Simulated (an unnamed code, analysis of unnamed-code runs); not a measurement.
# Na2WO4 (Fd-3m): O_i (8-fold void), q = 0

How does the lattice of Na2WO4 (Fd-3m) respond to O_i (8-fold void) at charge 0, and which states lie at the filling edge? The model is a cell of 56 host atoms with 1 O put in.

Program: the unnamed code. Level of theory: plane-wave PAW DFT, PBEsol; relaxation and single points of a defect supercell. Results are calculated unless marked as measured.

### Step 1. The structure

The cell holds 57 atoms: 16 Na, 8 W and 33 O. Cell: a = 9.109 Å, b = 9.109 Å, c = 9.109 Å, α = 90.0°, β = 90.0°, γ = 90.0°. It derives from Na2WO4 (space group Fd-3m). Nearest the centre at fractional (0.250, 0.250, 0.250): O57 at 0.00 Å, Na1 at 1.97 Å, Na13 at 1.97 Å, Na5 at 1.97 Å, Na9 at 1.97 Å, O41 at 2.16 Å, O45 at 2.16 Å, O49 at 2.16 Å.

Screening for the image-charge correction: ε∞ = 2.86, ε0 = 6.10, from a response run on this crystal (DFPT, PBEsol) at that run's own cell.

The cell's shortest repeat is 9.1 Å.

The total moment is held at 2 μB.

### Step 2. Geometry, PBEsol

Each atom starts 0.05 Å or so off its site in a random direction: a symmetric start keeps its symmetry, and would miss off-centre moves and Jahn–Teller distortions. Forces are taken at the zone centre alone. The moment is locked at 2 μB to get this spin state; other moments, where tried, are runs of their own.

q0_M2.relax_smeared/input.yaml

```yaml
crystal:
  lattice:
    - [9.10882359, 0.0, 0.0]
    - [0.0, 9.10882359, 0.0]
    - [0.0, 0.0, 9.10882359]
  atoms:
    - { symbol: Na, position: [0.125, 0.375, 0.375] }
    - { symbol: Na, position: [0.125, 0.875, 0.875] }
    - { symbol: Na, position: [0.625, 0.375, 0.875] }
    - { symbol: Na, position: [0.625, 0.875, 0.375] }
    - { symbol: Na, position: [0.375, 0.125, 0.375] }
    - { symbol: Na, position: [0.375, 0.625, 0.875] }
    - { symbol: Na, position: [0.875, 0.125, 0.875] }
    - { symbol: Na, position: [0.875, 0.625, 0.375] }
    - { symbol: Na, position: [0.375, 0.375, 0.125] }
    - { symbol: Na, position: [0.375, 0.875, 0.625] }
    - { symbol: Na, position: [0.875, 0.375, 0.625] }
    - { symbol: Na, position: [0.875, 0.875, 0.125] }
    - { symbol: Na, position: [0.125, 0.125, 0.125] }
    - { symbol: Na, position: [0.125, 0.625, 0.625] }
    - { symbol: Na, position: [0.625, 0.125, 0.625] }
    - { symbol: Na, position: [0.625, 0.625, 0.125] }
    - { symbol: W, position: [0.25, 0.25, 0.75] }
    - { symbol: W, position: [0.25, 0.75, 0.25] }
    - { symbol: W, position: [0.75, 0.25, 0.25] }
    - { symbol: W, position: [0.75, 0.75, 0.75] }
    - { symbol: W, position: [0.0, 0.0, 0.5] }
    - { symbol: W, position: [0.0, 0.5, 0.0] }
    - { symbol: W, position: [0.5, 0.0, 0.0] }
    - { symbol: W, position: [0.5, 0.5, 0.5] }
    - { symbol: O, position: [0.36327612, 0.13672388, 0.63672388] }
    - { symbol: O, position: [0.36327612, 0.63672388, 0.13672388] }
    - { symbol: O, position: [0.86327612, 0.13672388, 0.13672388] }
    - { symbol: O, position: [0.86327612, 0.63672388, 0.63672388] }
    - { symbol: O, position: [0.13672388, 0.36327612, 0.63672388] }
    - { symbol: O, position: [0.13672388, 0.86327612, 0.13672388] }
    - { symbol: O, position: [0.63672388, 0.36327612, 0.13672388] }
    - { symbol: O, position: [0.63672388, 0.86327612, 0.63672388] }
    - { symbol: O, position: [0.13672388, 0.13672388, 0.86327612] }
    - { symbol: O, position: [0.13672388, 0.63672388, 0.36327612] }
    - { symbol: O, position: [0.63672388, 0.13672388, 0.36327612] }
    - { symbol: O, position: [0.63672388, 0.63672388, 0.86327612] }
    - { symbol: O, position: [0.36327612, 0.36327612, 0.86327612] }
    - { symbol: O, position: [0.36327612, 0.86327612, 0.36327612] }
    - { symbol: O, position: [0.86327612, 0.36327612, 0.36327612] }
    - { symbol: O, position: [0.86327612, 0.86327612, 0.86327612] }
    - { symbol: O, position: [0.38672388, 0.11327612, 0.11327612] }
    - { symbol: O, position: [0.38672388, 0.61327612, 0.61327612] }
    - { symbol: O, position: [0.88672388, 0.11327612, 0.61327612] }
    - { symbol: O, position: [0.88672388, 0.61327612, 0.11327612] }
    - { symbol: O, position: [0.11327612, 0.38672388, 0.11327612] }
    - { symbol: O, position: [0.11327612, 0.88672388, 0.61327612] }
    - { symbol: O, position: [0.61327612, 0.38672388, 0.61327612] }
    - { symbol: O, position: [0.61327612, 0.88672388, 0.11327612] }
    - { symbol: O, position: [0.11327612, 0.11327612, 0.38672388] }
    - { symbol: O, position: [0.11327612, 0.61327612, 0.88672388] }
    - { symbol: O, position: [0.61327612, 0.11327612, 0.88672388] }
    - { symbol: O, position: [0.61327612, 0.61327612, 0.38672388] }
    - { symbol: O, position: [0.38672388, 0.38672388, 0.38672388] }
    - { symbol: O, position: [0.38672388, 0.88672388, 0.88672388] }
    - { symbol: O, position: [0.88672388, 0.38672388, 0.88672388] }
    - { symbol: O, position: [0.88672388, 0.88672388, 0.38672388] }
  supercell: [1, 1, 1]
  defects: [{ interstitial: { symbol: O, position: [0.25, 0.25, 0.25] } }]
basis:
  ecutwfc: 420
  xc_grid: 2
hamiltonian:
  xc: pbesol
  pseudopotentials: { kind: paw, paw: { folder: soft_1 }, xc_functional: pbe }
kpoints:
  mp_grid: { grid: [1, 1, 1] }
magnetization:
  spin_polarized: true
  initial_magnetization: 2
  spin_locking: { lock_magnetization: hard }
scf:
  occupations: { method: fermi_dirac, width: 0.01 }
  max_iter: 60
output:
  forces: true
  charged_corrections: { epsilon: 2.86, static_epsilon: 6.1 }
relax:
  f_tol: 0.01
  max_steps: 80
  random_displacement: { amplitude: 0.05, seed: 9808 }
checkpoint:
  write: "../q0_M2.relax_smeared.run"
  compress: false
  write_wavefunctions: true
  write_every: 100000
```

Launch:

```
$ dft run input.yaml --threads 4 --pin off --max-ram 11304MiB --backend cpu --events-out ev --progress --plain --runs-dir out
```

Numbers of over 12 decimals in the logs are rounded to 6 here.

Output:

```text
[... repeated set-up lines and file paths are left out, and long positions are rounded to six places ...]
Engine: dft, aarch64-unknown-linux-gnu
Pseudopotentials: kind: paw
Pseudopotential: Na, paw, valence charge 9, recommended cutoff 420 eV (normal), soft_1/Na.paw
Pseudopotential: W, paw, valence charge 14, recommended cutoff 420 eV (normal), soft_1/W.paw
Pseudopotential: O, paw, valence charge 6, recommended cutoff 420 eV (normal), soft_1/O.paw
Functional definition: PBEsol
  exchange = pbesol_x
  correlation = pbesol_c
Crystal: 57 atoms, lattice volume = 755.765 Å³
Basis set: ecut = 420 eV, 14771 PW (Γ), exchange–correlation on 128×128×128 points (8 copies of the dense FFT grid, shifted against one another)
Bands: 285, of which v1, the nominal top of the filled ones, is band 227 counted from 1 (226 counted from 0)
Symmetry: 1 space group operations
k-points: 1
Non-local potential: Na, projectors of the file, l = 0: 3, l = 1: 2, l = 2: 1
Non-local potential: W, projectors of the file, l = 0: 3, l = 1: 2, l = 2: 2, l = 3: 1
Non-local potential: O, projectors of the file, l = 0: 2, l = 1: 2, l = 2: 1
PAW form: soft (Blöchl's): semilocal exchange-correlation on the pseudo side does not see the compensation charge
PAW frozen core: Na, regenerated for the run's functional, and the local potential with it (the file was generated under x = pbe(κ = 0.804, μ = 0.219515), c = pbe(β = 0.066725))
PAW frozen core: W, regenerated for the run's functional, and the local potential with it (the file was generated under x = pbe(κ = 0.804, μ = 0.219515), c = pbe(β = 0.066725))
PAW frozen core: O, regenerated for the run's functional, and the local potential with it (the file was generated under x = pbe(κ = 0.804, μ = 0.219515), c = pbe(β = 0.066725))
PAW one-centre angular grid: Na, 110 points (default); XC on 64 Gauss nodes
PAW one-centre angular grid: W, 590 points (default); XC on 64 Gauss nodes
PAW one-centre angular grid: O, 110 points (default); XC on 64 Gauss nodes
Initial density: superposition of atomic densities (chi_scale 0.1, normalization cell, long waves kept (reshape's long-wave potential 0.27 eV rms))
Starting moments: Σ|m| = 2 μB on 57 of 57 sites
Initial wavefunctions: pseudopotential atomic-orbital guess
Functional: x = pbesol(κ = 0.804, μ = 0.123457), c = pbesol(β = 0.046)
SCF iter   1: F=—  HF=-124175.884046 eV  |F-HF|=—  |Δ(HF+E_count)|=         —  Δρ=4.90e-2 (↑4.90e-2 ↓4.76e-2)  dr2=9.90e1  dr2_m=8.32e-1  M=2.000 μB ∫|m|=2.030 μB  β_m=0.30  ethr=3.10e-3  ⟨swp⟩=6.0  Hψ=1984  notcnv=0
preconditioner: auto → Kerker (q_TF=auto, 2.506 Å⁻¹)  [metal: Δε(μ)=0.014 eV  Ē_g=11.985 eV  σ=0.010 eV  W_gap=0.33  n_scr=202 (ndim 8)  ℏωp=21.9 eV  f_vac=0.000  D(μ)=44.65/eV (n_scr^D=460)]
spin=Collinear: Kerker preconditioning applied to the charge; magnetization (m = ρ↑ − ρ↓) channel mixes plain (no charge-response kernel on spin).
SCF iter   2: F=—  HF=-124194.838152 eV  |F-HF|=—  |Δ(HF+E_count)|=    1.90e1  Δρ=3.52e-2 (↑3.52e-2 ↓3.44e-2)  dr2=6.68e1  dr2_m=5.54e-1  M=2.000 μB ∫|m|=2.040 μB  β_m=0.65  ethr=3.10e-3  ⟨swp⟩=2.0  Hψ=1028  notcnv=0  defer=102
SCF iter   3: F=—  HF=-124215.211314 eV  |F-HF|=—  |Δ(HF+E_count)|=    2.04e1  Δρ=1.34e-2 (↑1.17e-2 ↓1.34e-2)  dr2=1.20e1  dr2_m=1.25e-1  M=2.000 μB ∫|m|=2.136 μB  β_m=0.76  ethr=3.10e-3  ⟨swp⟩=4.0  Hψ=1037  notcnv=0  defer=102
SCF iter   4: F=—  HF=-124212.236903 eV  |F-HF|=—  |Δ(HF+E_count)|=    2.97e0  Δρ=6.42e-3 (↑6.24e-3 ↓6.42e-3)  dr2=2.30e0  dr2_m=2.76e-2  M=2.000 μB ∫|m|=2.164 μB  β_m=0.88  ethr=2.64e-3  ⟨swp⟩=2.0  Hψ=859  notcnv=0  defer=102
SCF iter   5: F=—  HF=-124213.518938 eV  |F-HF|=—  |Δ(HF+E_count)|=    1.28e0  Δρ=2.84e-3 (↑2.84e-3 ↓2.80e-3)  dr2=5.90e-1  dr2_m=1.09e-3  M=2.000 μB ∫|m|=2.118 μB  β_m=0.94  ethr=5.08e-4  ⟨swp⟩=2.0  Hψ=780  notcnv=0  defer=102
SCF iter   6: F=—  HF=-124213.364167 eV  |F-HF|=—  |Δ(HF+E_count)|=   1.55e-1  Δρ=2.06e-3 (↑1.95e-3 ↓2.06e-3)  dr2=2.21e-1  dr2_m=1.96e-3  M=2.000 μB ∫|m|=2.092 μB  β_m=0.97  ethr=1.30e-4  ⟨swp⟩=6.0  Hψ=945  notcnv=0  defer=103
SCF iter   7: F=—  HF=-124213.404519 eV  |F-HF|=—  |Δ(HF+E_count)|=         —  Δρ=1.27e-3 (↑9.37e-4 ↓1.27e-3)  dr2=2.73e-2  dr2_m=2.08e-3  M=2.000 μB ∫|m|=2.092 μB  β_m=0.97  ethr=4.87e-5  ⟨swp⟩=11.5  Hψ=940  notcnv=0  defer=105
SCF iter   8: F=—  HF=-124213.414021 eV  |F-HF|=—  |Δ(HF+E_count)|=   9.50e-3  Δρ=5.31e-4 (↑5.31e-4 ↓4.41e-4)  dr2=5.32e-3  dr2_m=6.82e-5  M=2.000 μB ∫|m|=2.092 μB  β_m=0.93  ethr=6.02e-6  ⟨swp⟩=6.0  Hψ=997  notcnv=0  defer=103
SCF iter   9: F=—  HF=-124213.416096 eV  |F-HF|=—  |Δ(HF+E_count)|=   2.08e-3  Δρ=1.91e-4 (↑1.77e-4 ↓1.91e-4)  dr2=8.86e-4  dr2_m=1.99e-5  M=2.000 μB ∫|m|=2.092 μB  β_m=0.90  ethr=1.17e-6  ⟨swp⟩=3.5  Hψ=945  notcnv=0  defer=102
SCF iter  10: F=—  HF=-124213.416392 eV  |F-HF|=—  |Δ(HF+E_count)|=   2.96e-4  Δρ=7.51e-5 (↑5.88e-5 ↓7.51e-5)  dr2=1.08e-4  dr2_m=8.54e-6  M=2.000 μB ∫|m|=2.092 μB  β_m=0.95  ethr=1.95e-7  ⟨swp⟩=2.0  Hψ=894  notcnv=0  defer=102
SCF iter  11: F=—  HF=-124213.416452 eV  |F-HF|=—  |Δ(HF+E_count)|=   6.04e-5  Δρ=3.53e-5 (↑2.60e-5 ↓3.53e-5)  dr2=1.74e-5  dr2_m=1.22e-6  M=2.000 μB ∫|m|=2.092 μB  β_m=0.91  ethr=2.38e-8  ⟨swp⟩=2.0  Hψ=892  notcnv=0  defer=102
SCF iter  12: F=—  HF=-124213.416456 eV  |F-HF|=—  |Δ(HF+E_count)|=   4.34e-6  Δρ=2.25e-5 (↑8.28e-6 ↓2.25e-5)  dr2=3.25e-6  dr2_m=7.88e-7  M=2.000 μB ∫|m|=2.092 μB  β_m=0.94  ethr=3.83e-9  ⟨swp⟩=2.0  Hψ=933  notcnv=0  defer=102
SCF iter  13: F=—  HF=-124213.416458 eV  |F-HF|=—  |Δ(HF+E_count)|=   1.39e-6  Δρ=1.49e-5 (↑3.62e-6 ↓1.49e-5)  dr2=6.86e-7  dr2_m=4.32e-7  M=2.000 μB ∫|m|=2.092 μB  β_m=0.97  ethr=7.16e-10  ⟨swp⟩=2.0  Hψ=928  notcnv=0  defer=102
SCF iter  14: F=—  HF=-124213.416458 eV  |F-HF|=—  |Δ(HF+E_count)|=   3.75e-7  Δρ=1.23e-5 (↑2.77e-6 ↓1.23e-5)  dr2=5.30e-7  dr2_m=2.77e-7  M=2.000 μB ∫|m|=2.092 μB  β_m=0.99  ethr=1.51e-10  ⟨swp⟩=1.5  Hψ=1605  notcnv=0
SCF iter  15: F=-124213.416458 eV  HF=-124213.416458 eV  |F-HF|=7.45e-8  |Δ(HF+E_count)|=   2.52e-7  Δρ=6.06e-6 (↑2.27e-6 ↓6.06e-6)  dr2=2.01e-7  dr2_m=6.07e-8  M=2.000 μB ∫|m|=2.092 μB  ethr=1.17e-10  ⟨swp⟩=3.5  Hψ=1489  notcnv=0
SCF 1 converged in 15 iterations: F = -124213.416458 eV  dr2 = 2.01e-7
  greatest PAW one-centre occupation: 1.000 electrons in one spin orbital (limit 2), on the W atom at site 23 (counted from 0), in its partial waves of l = 0
relax step   1: F+E_penalty+E_count = -124213.41645820 eV  Δ(F+E_penalty+E_count) = +0.000e0 eV  max|allowed force component| = 4.009e0 eV/Å  Δτ_max = 0.0000 Å  (15 SCF iters, dr2 threshold 2.50e-6 eV, accepted)
[... the SCF cycles and remarks between the steps are left out from here to the last step ...]
relax step   2: F+E_penalty+E_count = -124215.18791039 eV  Δ(F+E_penalty+E_count) = -1.771e0 eV  max|allowed force component| = 8.313e-1 eV/Å  Δτ_max = 0.1857 Å  (7 SCF iters, dr2 threshold 1.00e-4 eV, accepted)
relax step   3: F+E_penalty+E_count = -124215.58218487 eV  Δ(F+E_penalty+E_count) = -3.943e-1 eV  max|allowed force component| = 4.809e-1 eV/Å  Δτ_max = 0.1221 Å  (7 SCF iters, dr2 threshold 4.32e-5 eV, accepted)
relax step   4: F+E_penalty+E_count = -124215.76445151 eV  Δ(F+E_penalty+E_count) = -1.823e-1 eV  max|allowed force component| = 3.159e-1 eV/Å  Δτ_max = 0.2000 Å  (7 SCF iters, dr2 threshold 1.45e-5 eV, accepted)
relax step   5: F+E_penalty+E_count = -124215.79450487 eV  Δ(F+E_penalty+E_count) = -3.005e-2 eV  max|allowed force component| = 1.060e-1 eV/Å  Δτ_max = 0.0830 Å  (6 SCF iters, dr2 threshold 3.34e-5 eV, accepted)
relax step   6: F+E_penalty+E_count = -124215.79793329 eV  Δ(F+E_penalty+E_count) = -3.428e-3 eV  max|allowed force component| = 2.312e-2 eV/Å  Δτ_max = 0.0172 Å  (6 SCF iters, dr2 threshold 1.26e-6 eV, accepted)
relax step   7: F+E_penalty+E_count = -124215.79814688 eV  Δ(F+E_penalty+E_count) = -2.136e-4 eV  max|allowed force component| = 1.228e-2 eV/Å  Δτ_max = 0.0106 Å  (6 SCF iters, accepted)
SCF iter   1: F=—  HF=-124215.796565 eV  |F-HF|=—  |Δ(HF+E_count)|=         —  Δρ=1.92e-4 (↑1.56e-4 ↓1.92e-4)  dr2=3.66e-4  dr2_m=5.38e-5  M=2.000 μB ∫|m|=2.094 μB  β_m=0.65  ethr=1.01e-6  ⟨swp⟩=4.0  Hψ=1193  notcnv=0  defer=99
SCF iter   2: F=—  HF=-124215.798245 eV  |F-HF|=—  |Δ(HF+E_count)|=   1.68e-3  Δρ=7.82e-5 (↑6.67e-5 ↓7.82e-5)  dr2=6.84e-5  dr2_m=9.78e-6  M=2.000 μB ∫|m|=2.094 μB  β_m=0.65  ethr=8.05e-8  ⟨swp⟩=2.0  Hψ=991  notcnv=0  defer=99
SCF iter   3: F=—  HF=-124215.798233 eV  |F-HF|=—  |Δ(HF+E_count)|=   1.12e-5  Δρ=1.24e-5 (↑1.08e-5 ↓1.24e-5)  dr2=2.75e-6  dr2_m=1.77e-7  M=2.000 μB ∫|m|=2.094 μB  β_m=0.66  ethr=1.51e-8  ⟨swp⟩=2.0  Hψ=984  notcnv=0  defer=99
SCF iter   4: F=—  HF=-124215.798234 eV  |F-HF|=—  |Δ(HF+E_count)|=   9.84e-9  Δρ=5.20e-6 (↑3.88e-6 ↓5.20e-6)  dr2=4.30e-7  dr2_m=2.27e-8  M=2.000 μB ∫|m|=2.094 μB  β_m=0.83  ethr=6.05e-10  ⟨swp⟩=2.0  Hψ=905  notcnv=0  defer=99
SCF iter   5: F=—  HF=-124215.798234 eV  |F-HF|=—  |Δ(HF+E_count)|=   2.44e-7  Δρ=8.78e-7 (↑8.48e-7 ↓8.78e-7)  dr2=2.07e-8  dr2_m=3.30e-10  M=2.000 μB ∫|m|=2.094 μB  β_m=0.91  ethr=9.47e-11  ⟨swp⟩=2.0  Hψ=984  notcnv=0  defer=99
SCF iter   6: F=-124215.798234 eV  HF=-124215.798234 eV  |F-HF|=8.76e-9  |Δ(HF+E_count)|=   1.57e-8  Δρ=6.09e-7 (↑5.68e-7 ↓6.09e-7)  dr2=1.13e-8  dr2_m=4.23e-11  M=2.000 μB ∫|m|=2.094 μB  ethr=4.56e-12  ⟨swp⟩=1.5  Hψ=1437  notcnv=0
SCF 8 converged in 6 iterations: F = -124215.798234 eV  dr2 = 1.13e-8
relax step   8: F+E_penalty+E_count = -124215.79823376 eV  Δ(F+E_penalty+E_count) = -8.687e-5 eV  max|allowed force component| = 1.182e-3 eV/Å  Δτ_max = 0.0053 Å  (6 SCF iters, accepted)
NSCF: frozen V_eff on 1 k-points
the band table was solved once a step of the walk had ended and its energy, with any forces and stress, was formed, with the checks that follow a solve (2103 applications of the Hamiltonian). They found nothing against the state; [...]
SCF converged after 6 iterations
Stability checked in part: among states of this total moment the steps that led to this state did not find it unstable. No probe was made; neither looks for a lower state of another moment (fixed_total_moment; see scf.lower_state_search)
Magnetization: 2.0000 μB (228.0000 up, 226.0000 down)
Absolute magnetization: 2.0969 μB (∫|ρ↑−ρ↓|, with the PAW one-centre terms)
Spin contamination: 0.0057 ħ² per cell (⟨S²⟩ above its minimum at these occupations)
Per-site moments (μB) at R_I (Å): [(0.00216403, 0.918630), (0.000130939, 0.947742), (1.4791854711871516e-5, 0.967933), [... 54 left out ...]
Free energy (F): -124215.798234 eV
Harris-Foulkes:  -124215.798234 eV  (|F-HF|=8.76e-9)
Internal energy: -124215.798234 eV  (E = F + TS)
E sigma→0 (E₀):  -124215.798234 eV
Fermi energy:    5.461280 (↑ 6.893112, ↓ 5.461280) eV
--- Per-component energies (eV) ---
  E_band       = -5819.466002
  E_kinetic    = 10694.892952
  E_local      = -42255.883985  (includes V_loc(G=0)·N_el)
  E_nonlocal   = 6029.482191
  E_hartree    = 14788.660057
  E_xc         = -5024.889603
  E_vxc        = -5569.232614  (∫ρ·V_xc dr)
  E_paw        = -77318.551491  (= ΣΔE_a)
  E_vpaw       = -4296.072137  (= ΣTr[D̂ρ^β])
  E_aug_tail   = 0.027633  (compensation charges beyond the density's cutoff)
  E_ewald      = -31133.350452
  E_core_change = 3.814464  (= ΣΔE_core)
  E_smearing   = -0.000000  (= −TS)
  E_closure    = 0.000000  (closes the sum)
  Σ components = -124215.798234   (vs F -124215.798234, Δ=0.00e0)
--- Forces (eV/Å), atoms counted from 1 ---
  atom   1  Na    -0.00004332    -0.00011161    -0.00017435
  atom   2  Na     0.00022439    -0.00037308     0.00034372
  [... 2 atoms left out ...]
  atom   5  Na     0.00004423     0.00003358     0.00005052
  [... 3 atoms left out ...]
  atom   9  Na    -0.00019055    -0.00015616     0.00009524
  [... 3 atoms left out ...]
  atom  13  Na     0.00118101     0.00101252     0.00044295
  [... 11 atoms left out ...]
  atom  25  O      0.00064673    -0.00010893    -0.00028456
  [... 15 atoms left out ...]
  atom  41  O      0.00006930    -0.00041514     0.00003775
  [... 3 atoms left out ...]
  atom  45  O     -0.00076216     0.00060330    -0.00070057
  [... 3 atoms left out ...]
  atom  49  O     -0.00004415     0.00020131     0.00043621
  [... 3 atoms left out ...]
  atom  53  O      0.00019201     0.00012919     0.00005411
  [... 3 atoms left out ...]
  atom  57  O     -0.00071977    -0.00080835    -0.00061668
  max |Σ_I F_I| component: 6.18e-5 eV/Å
--- Band table (eV) ---
  k-point 0 ↑: bands = ["-68.5399", "-68.5399", "-68.5399", "-68.5075", [... 277 left out ...] "14.4181", "14.5271", "14.5275", "14.5319"]
  k-point 0 ↓: bands = ["-68.5400", "-68.5400", "-68.5400", "-68.4974", [... 277 left out ...] "14.4274", "14.5398", "14.5416", "14.5420"]
--- Relaxed structure (8 steps of the walk, 8 accepted, 0 SCFs on fresh bases) ---
  F+E_penalty+E_count = -124215.79823376 eV   max|allowed force component| = 1.182e-3 eV/Å
  atoms:
    - { symbol: Na, position: [0.131045, 0.380073, 0.381087] }
    - { symbol: Na, position: [0.125692, 0.868648, 0.869546] }
    [... 2 atoms left out ...]
    - { symbol: Na, position: [0.380822, 0.130281, 0.381074] }
    [... 3 atoms left out ...]
    - { symbol: Na, position: [0.380932, 0.380170, 0.131250] }
    [... 3 atoms left out ...]
    - { symbol: Na, position: [0.090183, 0.089431, 0.090602] }
    [... 11 atoms left out ...]
    - { symbol: O, position: [0.366749, 0.138518, 0.637404] }
    [... 15 atoms left out ...]
    - { symbol: O, position: [0.406829, 0.112425, 0.113368] }
    [... 3 atoms left out ...]
    - { symbol: O, position: [0.113188, 0.406074, 0.113396] }
    [... 3 atoms left out ...]
    - { symbol: O, position: [0.113113, 0.112352, 0.406818] }
    [... 3 atoms left out ...]
    - { symbol: O, position: [0.397529, 0.396775, 0.397776] }
    [... 3 atoms left out ...]
    - { symbol: O, position: [0.219881, 0.219129, 0.219909] }
```

Elapsed: 70 s, on 4 threads of Arm Neoverse V2, shared host; peak memory 1.4 GiB; 4.5 min of CPU time.

Relaxation path:

```csv
step,energy less that of the first step (eV),largest force component (eV/Å)
1,0.0000,4.0089
2,-1.7715,0.8313
3,-2.1657,0.4809
4,-2.3480,0.3159
5,-2.3780,0.1060
6,-2.3815,0.0231
7,-2.3817,0.0123
8,-2.3818,0.0012
```

The atoms that moved most (Å, from the sites as typed, ahead of the random displacement, the mean shift of all atoms taken out):

```csv
atom,dx,dy,dz,length
Na13,-0.317,-0.317,-0.315,0.548
O57,-0.275,-0.274,-0.276,0.476
O45,-0.001,0.183,-0.001,0.183
O41,0.183,-0.001,-0.001,0.183
O49,-0.002,-0.002,0.181,0.181
O53,0.098,0.098,0.099,0.170
W24,0.086,0.086,0.087,0.150
O47,0.069,0.046,0.069,0.108
```

The largest force component ends at 0.0012 eV/Å, within the tolerance of 0.01 eV/Å. The energy fell by 2.38 eV, counted from the randomly displaced start.

Neighbours of O57 at the end:

```csv
atom,distance (Å)
Na13,2.044
O45,2.188
O41,2.188
O49,2.189
Na9,2.226
Na5,2.227
Na1,2.227
O53,2.804
```

(Continued in part 2 of 2.)

[Logs are printed without paths, hosts, clocks, repeated set-up lines and the standing remarks that a program may print on its own settings, such as how far it seeks lower states.]

[Hosts, paths, dates, database ids (printed as entryN), source tags and the programs' standing remarks are cut or masked in the printed files.]

[A defect's name tells the site on which it was built; relaxed atoms can leave that site.]

[For some hosts the program warned that the k-mesh of the response run may be too coarse for force constants and the static dielectric constant; such warnings are not shown here.]
